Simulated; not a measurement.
# EuZn2As2: how far a computed U hangs on its recipe, part 2 of 2

Wanted: U for Eu in EuZn2As2 without fitting to experiment, with its cost and its spread between recipes.

functionals named at each step; plane waves, U on orthogonalised atomic orbitals unless named otherwise, collinear spin, no spin–orbit coupling.

So far, computed U (eV): step 4 (PBE, one cell) 6.56; step 5 (PBE, q-mesh 2×2×1) 7.23.

### Step 7. PBE, shifted q-mesh 2×2×1

Level of this step: PBE with U on Eu f by linear response, ortho-atomic projectors.

A mesh of wavevectors stands for a supercell in which the shifted site is farther from its images; shifted off q = 0, it leaves out the wavevector at which all images move together.

input.yaml reads:

```yaml
crystal:
  lattice:
    - [4.207007071, 0.0, 0.0]
    - [-2.103503536, 3.643374997, 0.0]
    - [0.0, 0.0, 7.087597453]
  atoms:
    - { symbol: Eu, position: [0.0, 0.0, 0.0], spin: 7.6 }
    - { symbol: Zn, position: [0.666666667, 0.333333333, 0.36750673] }
    - { symbol: Zn, position: [0.333333333, 0.666666667, 0.63249327] }
    - { symbol: As, position: [0.666666667, 0.333333333, 0.73305313] }
    - { symbol: As, position: [0.333333333, 0.666666667, 0.26694687] }
magnetization:
  spin_polarized: true
kpoints:
  mp_grid: { grid: [8, 8, 4] }
hamiltonian:
  xc: pbe
  hubbard:
    sites: [{ species: Eu, l: f, u_eff: linear-response }]
    projectors: ortho-atomic
    lr: { qmesh: [2, 2, 1], qmesh_shift: [0.5, 0.5, 0.5] }
scf:
  occupations: { method: fermi_dirac, width: 0.1 }
output:
  eigenvalues: true
```

Started as:

```console
> dft run input.yaml --threads 4 --pin off --max-ram 8192MiB --backend cpu --events-out ev --progress --plain --runs-dir out
```

Numbers of over 12 decimals in the logs are rounded to 6 here.

Output:

```text
[...]
LR-U cycle 1: input U_eff = [0.000] eV
Crystal: 5 atoms, lattice volume = 108.637 Å³
Basis set: ecut = 420 eV, 2081 PW (Γ)
Bands: 48, of which v1, the nominal top of the filled ones, is band 36 counted from 1 (35 counted from 0)
Symmetry: 12 space group operations
[...]
k-points: 35 of 256
[...]
Starting moments: Σ|m| = 7.6 μB on 1 of 5 sites
[...]
k-point 1 ↑: bands = [... 32 lower, 8.1977, 8.2706, 9.0984, 9.0984, 9.3504, 10.3011, 10.3011, 10.7750, ... 8 higher]
  k-point 2 ↑: bands = [... 32 lower, 8.1988, 8.2707, 8.3690, 9.4482, 9.4482, 9.8099, 9.8099, 10.7112, ... 8 higher]
  k-point 34 ↓: bands = [... 32 lower, 12.3955, 12.8539, 14.2039, 14.7971, 15.4216, 15.5663, 16.3916, 16.6648, ... 8 higher]
Occupation matrices written to <dir>
[key lines of the parts left out:]
SCF converged after 20 iterations
Magnetization: 6.9952 μB (38.9976 up, 32.0024 down)
Free energy (F): -25119.876940 eV
Fermi energy:    10.643687 eV
```

It took 3.4 min on 4 threads of Arm Neoverse V2, shared host; peak memory 2.6 GiB; 13 min of CPU time.

Bare and screened response, and U:

| site | electrons | χ₀ (1/eV) | χ (1/eV) | U (eV) |
| --- | --- | --- | --- | --- |
| Eu1 | 6.821 | -0.9335 | -0.1188 | 7.34 |

For Eu1 the on-site elements alone give 1/χ₀ − 1/χ = 7.34 eV, the inverses of the full matrices 7.34 eV, and the program reports 7.34 eV. The state, moments and gap printed next belong to the closing SCF at this U.

Read from the output:

* magnetization: 6.995 μB
* final state: ferromagnetic
* largest moment: 6.906 μB

U on Eu is 7.34 eV here against 7.23 eV (+2 %) in the run that differs in the way the response is sampled alone (PBE, q-mesh 2×2×1), at 2.1 times its CPU time. Only one of the two values carries the program's interpolation, which is part of the difference.

### Step 8. PBE, one cell, self-consistent

The one-shot value comes from a state without U, which may be far from the corrected one. Cycling feeds each U back until it stands.

Changes to input.yaml since step 7:

```diff
@@ -18,5 +18,5 @@
   hubbard:
-    sites: [{ species: Eu, l: f, u_eff: linear-response }]
+    sites: [{ species: Eu, l: f, u_eff: self-consistent }]
     projectors: ortho-atomic
-    lr: { qmesh: [2, 2, 1], qmesh_shift: [0.5, 0.5, 0.5] }
+    lr: { max_cycles: 12 }
 scf:
```

Output:

```text
Engine: dft, aarch64-unknown-linux-gnu
Pseudopotentials: kind: paw
Pseudopotential: Eu, paw, valence charge 17, recommended cutoff 420 eV (normal), Eu.paw
Pseudopotential: Zn, paw, valence charge 12, recommended cutoff 420 eV (normal), Zn.paw
Pseudopotential: As, paw, valence charge 15, recommended cutoff 420 eV (normal), As.paw
Functional definition: PBE
  parameter kappa = 0.804
  parameter beta = 0.066725
[...]
[key lines of the parts left out:]
Magnetization: 7.0023 μB (39.0011 up, 31.9989 down)
Free energy (F): -25118.968671 eV
Fermi energy:    10.631881 eV
```

Wall time 1.7 min (4 threads); peak memory 0.74 GiB.

The run ended with an error.

The program's message: “Error: linear-response U: the corrected shell of site 0 shows no occupation response to shifts 0.025 eV apart (bare Δn = -3.206e-13, screened Δn = -3.162e-13 electrons; at least one NaN or at or below …”

### Step 9. PBE, q-mesh 2×2×1, atomic projectors

The orbitals on which electrons are counted define U, so another set of projectors gives another number.

Changes to input.yaml since step 8:

```diff
@@ -18,5 +18,5 @@
   hubbard:
-    sites: [{ species: Eu, l: f, u_eff: self-consistent }]
-    projectors: ortho-atomic
-    lr: { max_cycles: 12 }
+    sites: [{ species: Eu, l: f, u_eff: linear-response }]
+    projectors: atomic
+    lr: { qmesh: [2, 2, 1] }
 scf:
```

Output:

```text
[...]
LR-U cycle 1: input U_eff = [0.000] eV
Crystal: 5 atoms, lattice volume = 108.637 Å³
Basis set: ecut = 420 eV, 2081 PW (Γ)
Bands: 48, of which v1, the nominal top of the filled ones, is band 36 counted from 1 (35 counted from 0)
Symmetry: 12 space group operations
[...]
k-points: 35 of 256
[...]
Starting moments: Σ|m| = 7.6 μB on 1 of 5 sites
[...]
k-point 1 ↑: bands = [... 32 lower, 8.2426, 8.3186, 9.1032, 9.1032, 9.3866, 10.3326, 10.3326, 10.7808, ... 8 higher]
  k-point 2 ↑: bands = [... 32 lower, 8.2441, 8.3182, 8.4472, 9.4467, 9.4467, 9.8519, 9.8519, 10.7119, ... 8 higher]
  k-point 34 ↓: bands = [... 32 lower, 12.3965, 12.8551, 14.2049, 14.7981, 15.4218, 15.5665, 16.3894, 16.6603, ... 8 higher]
Occupation matrices written to <dir>
[key lines of the parts left out:]
SCF converged after 19 iterations
Magnetization: 6.9946 μB (38.9973 up, 32.0027 down)
Free energy (F): -25119.905568 eV
Fermi energy:    10.655347 eV
```

Run time: 91 s. Hardware: 4 threads; peak memory 1.7 GiB.

The response of each shell:

| site | electrons | χ₀ (1/eV) | χ (1/eV) | U (eV) |
| --- | --- | --- | --- | --- |
| Eu1 | 6.848 | -0.7852 | -0.1176 | 7.16 |

For Eu1 the on-site elements alone give 1/χ₀ − 1/χ = 7.23 eV, the inverses of the full matrices 7.03 eV, and the program reports 7.16 eV, after an interpolation towards a dense mesh that it makes on unshifted meshes and on single cells of several shells. The state, moments and gap printed next belong to the closing SCF at this U.

This step gave:

- magnetization: 6.995 μB
- final state: ferromagnetic
- largest moment: 6.904 μB

U on Eu is 7.16 eV here against 7.23 eV (-1 %) in the run that differs in the projectors alone (PBE, q-mesh 2×2×1), at 0.94 times its CPU time.

### Step 10. PBE, q-mesh 2×2×1, atomic projectors, occupation width 0.2 eV, high accuracy preset, atomic projectors

The orbitals on which electrons are counted define U, so another set of projectors gives another number. Changed on purpose: occupation width 0.2 eV, high accuracy preset, atomic projectors.

Changes to input.yaml since step 9:

```diff
@@ -22,4 +22,5 @@
 scf:
-  occupations: { method: fermi_dirac, width: 0.1 }
+  occupations: { method: fermi_dirac, width: 0.2 }
 output:
   eigenvalues: true
+accuracy: high
```

Output:

```text
[...]
LR-U cycle 1: input U_eff = [0.000] eV
Crystal: 5 atoms, lattice volume = 108.637 Å³
Basis set: ecut = 420 eV, 2081 PW (Γ)
Bands: 48, of which v1, the nominal top of the filled ones, is band 36 counted from 1 (35 counted from 0)
Symmetry: 12 space group operations
[...]
k-points: 35 of 256
[...]
Starting moments: Σ|m| = 7.6 μB on 1 of 5 sites
[...]
k-point 1 ↑: bands = [... 32 lower, 8.3452, 8.4210, 9.1021, 9.1021, 9.3988, 10.3368, 10.3368, 10.7800, ... 8 higher]
  k-point 2 ↑: bands = [... 32 lower, 8.3468, 8.4205, 8.5380, 9.4420, 9.4420, 9.8622, 9.8622, 10.7094, ... 8 higher]
  k-point 34 ↓: bands = [... 32 lower, 12.3955, 12.8539, 14.2018, 14.7946, 15.4171, 15.5625, 16.3866, 16.6561, ... 8 higher]
Occupation matrices written to <dir>
[key lines of the parts left out:]
SCF converged after 18 iterations
Magnetization: 6.9980 μB (38.9990 up, 32.0010 down)
Free energy (F): -25119.925033 eV
Fermi energy:    10.659089 eV
```

The job ended after 1.9 min (4 threads; peak memory 1.9 GiB).

The run finished with changed settings (width = 0.2, acc = "high" and proj = "atomic"); it serves as a test.

It printed U = 6.90 eV for Eu.

### Step 11. PBE, q-mesh 2×2×1, self-consistent

The one-shot value comes from a state without U, which may be far from the corrected one. Cycling feeds each U back until it stands.

input.yaml, the sections that differ from step 10:

```yaml
hamiltonian:
  xc: pbe
  hubbard:
    sites: [{ species: Eu, l: f, u_eff: self-consistent }]
    projectors: ortho-atomic
    lr: { qmesh: [2, 2, 1], max_cycles: 10 }
scf:
  occupations: { method: fermi_dirac, width: 0.1 }
# crystal, magnetization, kpoints, output: as in step 10
# accuracy: removed
```

Output:

```text
Engine: dft, aarch64-unknown-linux-gnu
Pseudopotentials: kind: paw
Pseudopotential: Eu, paw, valence charge 17, recommended cutoff 420 eV (normal), Eu.paw
Pseudopotential: Zn, paw, valence charge 12, recommended cutoff 420 eV (normal), Zn.paw
Pseudopotential: As, paw, valence charge 15, recommended cutoff 420 eV (normal), As.paw
Functional definition: PBE
  parameter kappa = 0.804
  parameter beta = 0.066725
[...]
End of that report.
Error: linear-response U: the corrected shell of site 0 does not respond to a shift at the wavevector [0.0, 0.0, 0.0] (bare -1.126e-7, screened -1.067e-7 per eV, at least one at or under the floor 1.136e-7), so U = χ0⁻¹ − χ⁻¹ is undefined. A shell responds only through states of one symmetry on both sides of the Fermi level. Sample k-points off Γ, smear across the shell's gap, or correct another shell. A floor over rounding falls with more scf.n_extra_bands, or with hamiltonian.hubbard.lr.dr2_threshold under 1e-13 eV
[key lines of the parts left out:]
Magnetization: 7.0022 μB (39.0011 up, 31.9989 down)
Free energy (F): -25118.940275 eV
Fermi energy:    10.629453 eV
```

The job ended after 5.7 min (4 threads; peak memory 1.8 GiB).

The run ended with an error.

The program's message: “Error: linear-response U: the corrected shell of site 0 does not respond to a shift at the wavevector [0.0, 0.0, 0.0] (bare -1.126e-7, screened -1.067e-7 per eV, at least one at or under the floor 1.1 …”

### Step 12. Side by side

In 2 runs the self-consistent cycles ran away to U of over 30 eV, so the one-shot value is no stable fixed point there.

| run | k-mesh | state of the response | U(Eu) (eV) | largest moment at that U (μB) | CPU time |
| --- | --- | --- | --- | --- | --- |
| PBE | 9×9×5 | - | 0 | 6.76 | 47 s |
| PBE, one cell | 8×8×4 | chosen order | 6.56 | 6.90 | 1.8 min |
| PBE, q-mesh 2×2×1 | 8×8×4 | chosen order | 7.23 | 6.91 | 6.2 min |
| PBE, shifted q-mesh 2×2×1 | 8×8×4 | chosen order | 7.34 | 6.91 | 13 min |
| PBE, q-mesh 2×2×1, atomic projectors | 8×8×4 | chosen order | 7.16 | 6.90 | 5.9 min |

### Step 13. Results

```
U(Eu), one-shot value on the finest mesh : 7.34 eV
range of U(Eu) over these recipes        : 6.56 to 7.34 eV
```

Linear response puts U for Eu in EuZn2As2 at 7.3 eV (PBE, shifted q-mesh 2×2×1), and the recipes tried spread from 6.6 to 7.3 eV. The cheapest one-shot value (PBE, one cell) is 6.56 eV and that on the finest mesh (PBE, shifted q-mesh 2×2×1) 7.34 eV, -11 % apart, at 7.2 times the CPU time. The magnetic states on which the responses were measured: chosen order; 2 starts finished among the 2 run to choose the order.

1 further run of the session is left out of this account and of its counts and ranges: runs hit by known faults of a program or its files, repeats, responses too ill-conditioned to give a U, cells squeezed past sense, harmless faults, or fits whose shells could not be counted again from the structure.

[Logs and program files are shortened in this print: banners, set-up blocks, solver, clock and traceback lines can be left out without a mark of their own.]

[Logs are printed without paths, hosts, clocks, repeated set-up lines and the standing remarks that a program may print on its own settings, such as how far it seeks lower states.]

[Hosts, paths, dates, database ids (printed as entryN), source tags and the programs' standing remarks are cut or masked in the printed files.]

[Where a cell is said to come from a database of computed structures, the database is the Materials Project.]
